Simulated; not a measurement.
## GdZn: parallel and opposed starts

Does GdZn prefer parallel or opposed moments?

Method: PBE with U = 6 eV on Gd f; plane-wave spin-polarised DFT, collinear, PAW, self-consistent single point; PAW set soft_1.

Report form: the programs' logs are mostly left out.

The database entry behind the starting cell differs from later determinations by our own check (about 0.4 % long), so it need not match the best structure at ambient conditions.

## Step 1: Set-up

The structure is cubic, space group Pm-3m (No. 221). The conventional cell has a = 3.618 Å, b = 3.618 Å, c = 3.618 Å, α = 90.00°, β = 90.00°, γ = 90.00°. Nearest to Gd lie 8 Zn at 3.13 Å. Nearest to Zn lie 8 Gd at 3.13 Å. Farther neighbours are not listed.

As a file:

```cif
data_structure
_symmetry_space_group_name_H-M 'P 1'
_symmetry_Int_Tables_number 1
_cell_length_a 3.6180
_cell_length_b 3.6180
_cell_length_c 3.6180
_cell_angle_alpha 90.000
_cell_angle_beta 90.000
_cell_angle_gamma 90.000
_cell_volume 47.36
loop_
_atom_site_label
_atom_site_type_symbol
_atom_site_fract_x
_atom_site_fract_y
_atom_site_fract_z
_atom_site_occupancy
Gd1 Gd 0.00000 0.00000 0.00000 1
Zn2 Zn 0.50000 0.50000 0.50000 1
```

## Step 2: Order 1, typed as ferro +

The first start has every moment pointing the same way.

input.yaml

```yaml
crystal:
  lattice:
    - [3.618, 0.0, 0.0]
    - [0.0, 3.618, 0.0]
    - [0.0, 0.0, 3.618]
  atoms:
    - { symbol: Gd, position: [0.0, 0.0, 0.0], spin: 7.0 }
    - { symbol: Zn, position: [0.5, 0.5, 0.5] }
magnetization:
  spin_polarized: true
kpoints:
  mp_grid: { grid: [8, 8, 8] }
hamiltonian:
  xc: pbe
  hubbard:
    sites: [{ species: Gd, l: f, u_eff: 6.0 }]
    projectors: ortho-atomic
  pseudopotentials: { kind: paw, paw: { folder: soft_1 } }
scf:
  occupations: { method: fermi_dirac, width: 0.05 }
  lower_state_search: "off"
checkpoint:
  write: ground.run
  compress: false
  write_wavefunctions: false
  write_every: 100000
output:
  write_density: true
  write_potential: true
  elf: true
  volumetric_format: npy
```

Launch:

```
$ dft run input.yaml --threads 4 --pin off --max-ram 8192MiB --backend cpu --events-out ev --progress --plain --runs-dir out
```

It took 2.1 s on 4 threads of Arm Neoverse V1, shared host; peak memory 0.4 GiB; 7.6 s of CPU time.

Site moment by atom:

| atom | site moment (μB) |
| --- | --- |
| Gd1 | 7.29 |
| Zn2 | 0.05 |

The run ends ferromagnetic, with moments up to 7.29 μB.

Spin density in the ac plane at fractional y = 0.000, with atoms of Gd within 0.2 Å of it.

Values in e/Å³, 14 rows by 14 columns, each cell a mean:
```
12  7  3  0  0  0  0  0  0  0  0  1  4  9
 5  3  1  0  0  0  0  0  0  0  0  0  1  4
 1  1  0  0  0  0  0  0  0  0  0  0  0  1
 0  0  0  0  0  0  0  0  0  0  0  0  0  0
 0  0  0  0  0  0  0  0  0  0  0  0  0  0
 0  0  0  0  0  0  0  0  0  0  0  0  0  0
 0  0  0  0  0  0  0  0  0  0  0  0  0  0
 0  0  0  0  0  0  0  0  0  0  0  0  0  0
 0  0  0  0  0  0  0  0  0  0  0  0  0  0
 0  0  0  0  0  0  0  0  0  0  0  0  0  0
 0  0  0  0  0  0  0  0  0  0  0  0  0  0
 3  2  1  0  0  0  0  0  0  0  0  0  1  3
10  6  2  0  0  0  0  0  0  0  0  1  3  7
15 10  3  0  0  0  0  0  0  0  0  1  5 12
```
Columns run along a (3.6 Å), rows up along c (3.6 Å). Atoms in or near the plane, at fractional coordinates: Gd at (0.00, 0.00).

Valence density in the ac plane at fractional y = 0.000, with atoms of Gd within 0.2 Å of it. It is the smooth field of the valence electrons, not physical close to the nuclei.

Values in e/Å³, 14 rows by 14 columns, each cell a mean:
```
13 10  5  2  1  0  0  0  0  0  1  2  6 11
 7  5  3  1  0  0  0  0  0  0  0  1  3  6
 3  2  1  0  0  0  0  0  0  0  0  1  1  2
 1  1  0  0  0  0  0  0  0  0  0  0  0  1
 0  0  0  0  0  0  0  0  0  0  0  0  0  0
 0  0  0  0  0  0  0  0  0  0  0  0  0  0
 0  0  0  0  0  0  0  0  0  0  0  0  0  0
 0  0  0  0  0  0  0  0  0  0  0  0  0  0
 0  0  0  0  0  0  0  0  0  0  0  0  0  0
 1  0  0  0  0  0  0  0  0  0  0  0  0  1
 2  1  1  0  0  0  0  0  0  0  0  0  1  2
 6  4  2  1  0  0  0  0  0  0  0  1  3  5
12  9  4  1  0  0  0  0  0  0  1  2  5 10
16 12  6  2  1  0  0  0  0  0  1  3  7 13
```
Columns run along a (3.6 Å), rows up along c (3.6 Å). Atoms in or near the plane, at fractional coordinates: Gd at (0.00, 0.00).

ELF in the ac plane at fractional y = 0.000, with atoms of Gd within 0.2 Å of it. It is the smooth field of the valence electrons, not physical close to the nuclei.

Ten even steps from '_' (0.08) to '@' (0.77), each cell a mean:
```
--##@@%%==____..__..++@@@@**
@@@@@@##::__....____--%%@@@@
@@@@##--..__::::..__..++%%@@
**++--____..--==--..__..--++
....____..--==++==::..____..
____..::--==++++++==--..____
......--==++++++++++==::....
____..::--++++++++==--::..__
..______::--++++==--..______
++==::____::--==--..__..::==
@@%%**::____::--::____--##%%
@@@@@@**::__......__--##@@@@
==##@@%%==____..__..++@@@@##
__==@@@@++..__..__..**@@@@--
```
Columns run along a (3.6 Å), rows up along c (3.6 Å). Atoms in or near the plane, at fractional coordinates: Gd at (0.00, 0.00).

## Step 3: Order 2, typed as antiferro q=(1/2,1/2,1/2) +−

Wavevectors q are in fractions of the reciprocal vectors of the first cell as typed.

Now an order with opposed moments, at the same cutoff and smearing.

This order needs a doubled cell of 4 atoms.

input.yaml, the sections that differ from step 2:

```yaml
crystal:
  lattice:
    - [7.236, 0.0, 0.0]
    - [3.618, 3.618, 0.0]
    - [3.618, 0.0, 3.618]
  atoms:
    - { symbol: Gd, position: [0.0, 0.0, 0.0], spin: 7.0 }
    - { symbol: Gd, position: [0.5, 0.0, 0.0], spin: -7.0 }
    - { symbol: Zn, position: [0.75, 0.5, 0.5] }
    - { symbol: Zn, position: [0.25, 0.5, 0.5] }
kpoints:
  mp_grid: { grid: [4, 8, 8] }
# magnetization, hamiltonian, scf, checkpoint: as in step 2
# output: removed
```

It took 2.5 s on 4 threads; peak memory 0.56 GiB; 9.2 s of CPU time.

Site moment by atom:

| atom | site moment (μB) |
| --- | --- |
| Gd1 | 7.16 |
| Gd2 | -7.16 |
| Zn3 | 0.00 |
| Zn4 | 0.00 |

The run ends antiferromagnetic, with moments up to 7.16 μB, 38.3 meV an atom above the first run in free energy.

## Step 4: Order 3, typed as antiferro q=(0,1/2,1/2) +−

The density is converged from the given moments; the state reached depends on that start.

This order needs a doubled cell of 4 atoms.

This run holds the same structure in another cell (a 7.236 → 3.618 Å, b 5.117 → 7.236 Å, α 60.0 → 45.0°, β 45.0 → 90.0°, γ 45.0 → 90.0°).

input.yaml, the sections that differ from step 3:

```yaml
crystal:
  lattice:
    - [3.618, 0.0, 0.0]
    - [0.0, 7.236, 0.0]
    - [0.0, 3.618, 3.618]
  atoms:
    - { symbol: Gd, position: [0.0, 0.0, 0.0], spin: 7.0 }
    - { symbol: Gd, position: [0.0, 0.5, 0.0], spin: -7.0 }
    - { symbol: Zn, position: [0.5, 0.0, 0.5] }
    - { symbol: Zn, position: [0.5, 0.5, 0.5] }
kpoints:
  mp_grid: { grid: [8, 4, 8] }
# magnetization, hamiltonian, scf, checkpoint: as in step 3
```

The job ended after 6.8 s (4 threads; peak memory 0.68 GiB).

Site moment by atom:

| atom | site moment (μB) |
| --- | --- |
| Gd1 | 7.23 |
| Gd2 | -7.23 |
| Zn3 | 0.00 |
| Zn4 | 0.00 |

The run ends antiferromagnetic, with moments up to 7.23 μB, 28.0 meV an atom above the first run in free energy.

## Step 5: Order 4, typed as antiferro q=(0,0,1/2) +−

The cell is doubled to 4 atoms to hold this order.

This run holds the same structure in another cell (b 7.236 → 3.618 Å, c 5.117 → 7.236 Å, α 45.0 → 90.0°).

input.yaml, the sections that differ from step 4:

```yaml
crystal:
  lattice:
    - [3.618, 0.0, 0.0]
    - [0.0, 3.618, 0.0]
    - [0.0, 0.0, 7.236]
  atoms:
    - { symbol: Gd, position: [0.0, 0.0, 0.0], spin: 7.0 }
    - { symbol: Gd, position: [0.0, 0.0, 0.5], spin: -7.0 }
    - { symbol: Zn, position: [0.5, 0.5, 0.25] }
    - { symbol: Zn, position: [0.5, 0.5, 0.75] }
kpoints:
  mp_grid: { grid: [8, 8, 4] }
# magnetization, hamiltonian, scf, checkpoint: as in step 4
```

Run time: 6.6 s. Hardware: 4 threads; peak memory 0.67 GiB; 26 s of CPU time.

The run ends antiferromagnetic, with moments up to 7.25 μB, 15.7 meV an atom above the first run in free energy.

## Step 6: Energies of the orders

Lowest of the starts tried; no proof of the ground state. Ranking, by row:

| typed order | final state | order kept | energy over the lowest (meV an atom) | energy (meV a magnetic atom) | largest moment (μB) | net moment (μB a cell) | atoms |
| --- | --- | --- | --- | --- | --- | --- | --- |
| ferro + | ferromagnetic | yes | 0 | 0 | 7.295 | 7.722 | 2 |
| antiferro q=(0,0,1/2) +- | antiferromagnetic | yes | 15.68 | 31.36 | 7.248 | 0 | 4 |
| antiferro q=(0,1/2,1/2) +- | antiferromagnetic | yes | 27.97 | 55.94 | 7.226 | 0 | 4 |
| antiferro q=(1/2,1/2,1/2) +- | antiferromagnetic | yes | 38.28 | 76.57 | 7.159 | 0 | 4 |

## Step 7: Check by the couplings

Couplings from a run on the lowest state (constrained moments), for some of the shells:

| pair | distance (Å) | mean J (meV) | range within the shell (meV) |
| --- | --- | --- | --- |
| Gd–Gd | 3.62 | 3.04 | 0 |
| Gd–Gd | 5.12 | -0.207 | 0 |
| Gd–Gd | 6.27 | 0.138 | 0 |
| Gd–Gd | 7.24 | 0.0165 | 0 |
| Gd–Gd | 8.09 | 0.126 | 0 |
| Gd–Gd | 8.86 | 0.0747 | 0 |
| Gd–Gd | 10.23 | 0.163 | 0 |
| Gd–Gd | 10.85 | -0.00684 | 0.18 |

With E = −Σ J e·e over ordered pairs, summed pair by pair out to 11.44 Å, the orders cost (meV a magnetic atom):

| typed order | self-consistent | from the couplings |
| --- | --- | --- |
| ferro + | 0.0 | 0.0 |
| antiferro q=(0,0,1/2) +- | 31.4 | 16.4 |
| antiferro q=(0,1/2,1/2) +- | 55.9 | 28.2 |
| antiferro q=(1/2,1/2,1/2) +- | 76.6 | 44.3 |

## Step 8: Summary of results

```
lowest state found                : ferromagnetic (typed ferro +)
largest site moment in that state : 7.29 μB
net moment a cell in that state   : 7.72 μB
next state                        : antiferromagnetic, 31.4 meV a magnetic atom higher
```

Of the runs that finished, the ferromagnetic state from the start «ferro +» lies lowest, with moments up to 7.29 μB, 31 meV a magnetic atom below the next, an antiferromagnetic state. The moments on Gd change by no more than 2 % between the orders, so they keep their size. The couplings rank the orders as the self-consistent runs do; the largest miss is 32.3 meV, on an order at 76.6 meV.

Caveats: Only free energies at a smearing of 0.05 eV are compared; with states at the Fermi level the differences shift at zero width. Only the starts of this study were tried, which is no proof of the ground state: further patterns and wavevectors are not in the ranking. The cell is a database entry; whether it is the phase that this substance takes at low temperature was not checked, so the results belong to this structure alone. The program's own search for lower states was off in the run that this rests on. The 4f shell is half filled, so it carries no orbital moment to first order.

[Logs and program files are shortened in this print: banners, set-up blocks, solver, clock and traceback lines can be left out without a mark of their own.]

[Logs are printed without paths, hosts, clocks, repeated set-up lines and the standing remarks that a program may print on its own settings, such as how far it seeks lower states.]

[Hosts, paths, dates, database ids (printed as entryN), source tags and the programs' standing remarks are cut or masked in the printed files.]

[Where a cell is said to come from a database of computed structures, the database is the Materials Project.]
